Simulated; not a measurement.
**Debugging a many-body input for Te2Mo (P6_3/mmc)**

What is wrong with this input for Te2Mo (P6_3/mmc)?

Calculated with an electronic-structure code; G0W0 on PBE, plane waves, PAW.

**1. Starting point**

Symmetry: P6_3/mmc, No. 194, hexagonal system. The conventional cell has a = 3.518 Å, b = 3.518 Å, c = 13.974 Å, α = 90.00°, β = 90.00°, γ = 120.00°. Nearest to Te lie 3 Mo at 2.72 Å. Mo has 6 Te at 2.72 Å nearest. Farther neighbours and most contacts between anions are not listed.

The cell and positions come from the Crystallography Open Database and are kept as given unless a step says otherwise. Spin-orbit coupling is left out unless a step names it. The default PAW set here is soft_2. Its files were made with PBE.

**2. First try**

Input file input.yaml:

```yaml
crystal:
  lattice:
    - [3.5182, 0.0, 0.0]
    - [-1.7591, 3.0468505756, 0.0]
    - [0.0, 0.0, 13.9736]
  atoms:
    - { symbol: Te, position: [0.3333333333, 0.6666666667, 0.621] }
    - { symbol: Te, position: [0.6666666667, 0.3333333333, 0.121] }
    - { symbol: Te, position: [0.3333333333, 0.6666666667, 0.879] }
    - { symbol: Te, position: [0.6666666667, 0.3333333333, 0.379] }
    - { symbol: Mo, position: [0.3333333333, 0.6666666667, 0.25] }
    - { symbol: Mo, position: [0.6666666667, 0.3333333333, 0.75] }
kpoints:
  mp_grid: { grid: [6, 6, 2] }
hamiltonian:
  xc: pbe
scf:
  occupations: { method: fixed }
gw:
  n_empty_bands: 158
  ecut_chi: 60
  qp_bands: [v2, c2]
  qp_kpoints: band_edges
  screening: { model: contour_deformation }
  self_consistent: 50
```

On the command line:

```bash
$ dft run input.yaml --threads 3 --pin off --max-ram 92160MiB --backend cuda --events-out ev --progress --plain --runs-dir out --devices 1 --max-vram 13GiB  # rebuilt from the run's record
```

Numbers of over 12 decimals in the logs are rounded to 6 here.

The log of the run:

```text
Error: YAML parse error: error: line 25 column 3: unknown field `self_consistent`, expected one of n_empty_bands, n_guard_bands, ecut_chi, ecutfock_ratio, q_mesh, qp_bands, qp_kpoints, plasmon_pole_fit_frequency, screening, pair_densities, static_remainder, bse
  --> <input>:25:3
   |
23 |   qp_kpoints: band_edges
24 |   screening: { model: contour_deformation }
25 |   self_consistent: 50
   |   ^ unknown field `self_consistent`, expected one of n_empty_bands, n_guard_bands, ecut_chi, ecutfock_ratio, q_mesh, qp_bands, qp_kpoints, plasmon_pole_fit_frequency, screening, pair_densities, static_remainder, bse
```

Elapsed: 0.05 s, on 3 threads of AMD EPYC 7R13 (Zen 3), shared host; peak memory 0.027 GiB.

**Diagnosis.**

The input was rejected at the start.

The program's message: “Error: YAML parse error: error: line 25 column 3: unknown field `self_consistent`, expected one of n_empty_bands, n_guard_bands, ecut_chi, ecutfock_ratio, q_mesh, qp_bands, qp_kpoints, plasmon_pole_fi …”

The fault: a keyword of another program. The key belongs to another code's input; here the screening cutoff is gw.ecut_chi and the count of bands gw.n_empty_bands.

**3. A better input**

Now the one-shot GW correction: screening in the RPA, then the self-energy of the levels asked for.

Edit input.yaml of step 2 so:

```diff
@@ -19,4 +19,4 @@
 gw:
-  n_empty_bands: 158
-  ecut_chi: 60
+  n_empty_bands: 170
+  ecut_chi: 63
   qp_bands: [v2, c2]
@@ -24,2 +24 @@
   screening: { model: contour_deformation }
-  self_consistent: 50
```

The log of the run:

```text
GPUs: using 1 of 1 available (devices: 1).
[...]
device memory: the entry about to start is reckoned to put 2.7 GiB on a device that reports 57.5 GiB free (of which the cap on the GPU budget leaves the run 13.0 GiB)
GPU FFT provider: cuFFT
GPU libraries: cuBLAS 13.8.2, cuFFT 12.4.0, cuSOLVER 12.3.4
Crystal: 6 atoms, lattice volume = 149.789 Å³
Basis set: ecut = 420 eV, 2909 PW (Γ)
Bands: 56, of which v1, the nominal top of the filled ones, is band 46 counted from 1 (45 counted from 0)
Symmetry: 24 space group operations
[...]
k-points: 14 of 72
[...]
GPU buffer pool allocated for 55296 grid points (all kernels)
GPU transforms: local potential and band sums: pruned to the plane-wave sphere, on 24×24×96
[...]
SCF iter   1: F=—  HF=-37833.381216 eV  |F-HF|=—  |Δ(HF+E_count)|=         —  Δρ=4.19e-3  dr2=8.71e-3  ethr=1.77e-3  ⟨swp⟩=5.0  Hψ=2460  notcnv=0  defer=95
[...]
0    45     12.1533   -16.2237     1.4800   -14.7039  0.7687    12.1136    12.1136  root
     0    46     12.4768   -18.8277     0.7042   -18.5220  0.7312    12.8735    12.8754  root
     0    47     15.3790   -12.6210    -3.6776   -16.8236  0.7335    15.9138    15.9039  root
     0    48     15.3790   -12.6210    -3.6776   -16.8236  0.7335    15.9138    15.9039  root
     1    45     12.3955   -18.2145     0.9029   -17.6124  0.7393    12.6951    12.6964  root
     1    46     12.3955   -18.2145     0.9029   -17.6124  0.7393    12.6951    12.6964  root
     1    47     15.4167   -12.5953    -3.7030   -16.8153  0.7312    15.9429    15.9337  root
     1    48     15.4167   -12.5953    -3.7030   -16.8153  0.7312    15.9429    15.9337  root
[...]
13    45     12.2673   -18.0639     0.5966   -17.8507  0.7232    12.6489    12.6508  root
    13    46     12.2673   -18.0639     0.5966   -17.8507  0.7232    12.6489    12.6508  root
    13    47     13.4563   -15.3359    -3.6104   -19.6408  0.7166    14.1640    14.1507  root
    13    48     13.4563   -15.3359    -3.6104   -19.6408  0.7166    14.1640    14.1507  root
[key lines of the parts left out:]
SCF converged after 7 iterations
Free energy (F): -37833.393800 eV
Fermi energy:    12.476785 eV
```

Elapsed: 18 s, on 1 × NVIDIA H100 80GB HBM3 (shared by 6 runs) with 3 threads; peak memory 1.3 GiB; 23 s of CPU time.

The column dr2 measures how far the density is from self-consistency, as an energy; F and HF (Harris–Foulkes) agree once it is small.

Numbers from this step:

| Item | Value |
| --- | --- |
| bands summed | 216 |
| RPA ε∞ on this mesh (eigenvalues) | 10.74, 20.16, 20.16 |
| plane waves in the screening matrix | 163 |
| q-points in the mesh | 72 |
| G0W0 gap on the mesh | 0.9466 eV |
| k of the valence top | 0, 0, 0 |
| k of the conduction bottom | 0.1667, 0.1667, 0 |
| starting gap on the mesh | 0.8260 eV |
| Z at the valence top | 0.7312 |
| Z at the conduction bottom | 0.7429 |
| least direct G0W0 gap on the computed points | 1.309 eV |

The gap on the mesh goes from 0.83 eV to 0.95 eV, a correction of +0.12 eV. Between the two edge states, bare exchange in place of the xc potential would open the gap by 4.04 eV, and correlation takes back 3.92 eV.

**4. What came out**

* first try: refused after 0.05 s
* better run: G0W0 gap on the mesh 0.95 eV (6×6×2 mesh, 170 empty bands, screening to 63 eV)

**Reading.** The second run differs in: empty bands, screening cutoff (eV) and self consistent. Bands and cutoff are finite, so the gap is not at the basis limit. The miss can reach some tenths of an eV and take either sign; the mesh is an error of its own. The 6×6×2 mesh is coarse for this cell (its supercell is 21 Å along the shortest edge). The RPA ε∞ on it, from the PBE start, is 10.74 and 20.16; such meshes misread the long-range screening, most where the gap is narrow. The many-body steps are scalar-relativistic: spin-orbit coupling is not in them.

[Paths, hosts, dates, memory and timing lines, banners, echoed tables and standing remarks are left out of the program output.]

[Logs are printed without paths, hosts, clocks, repeated set-up lines and the standing remarks that a program may print on its own settings, such as how far it seeks lower states.]

[Runs of the session that timed out or met a known fault of the program may be left out.]

[Cells called generated may have been cut or substituted from an entry of the Crystallography Open Database or the Materials Project.]

[Hosts, paths, dates, database ids (printed as entryN), source tags and the programs' standing remarks are cut or masked in the printed files.]
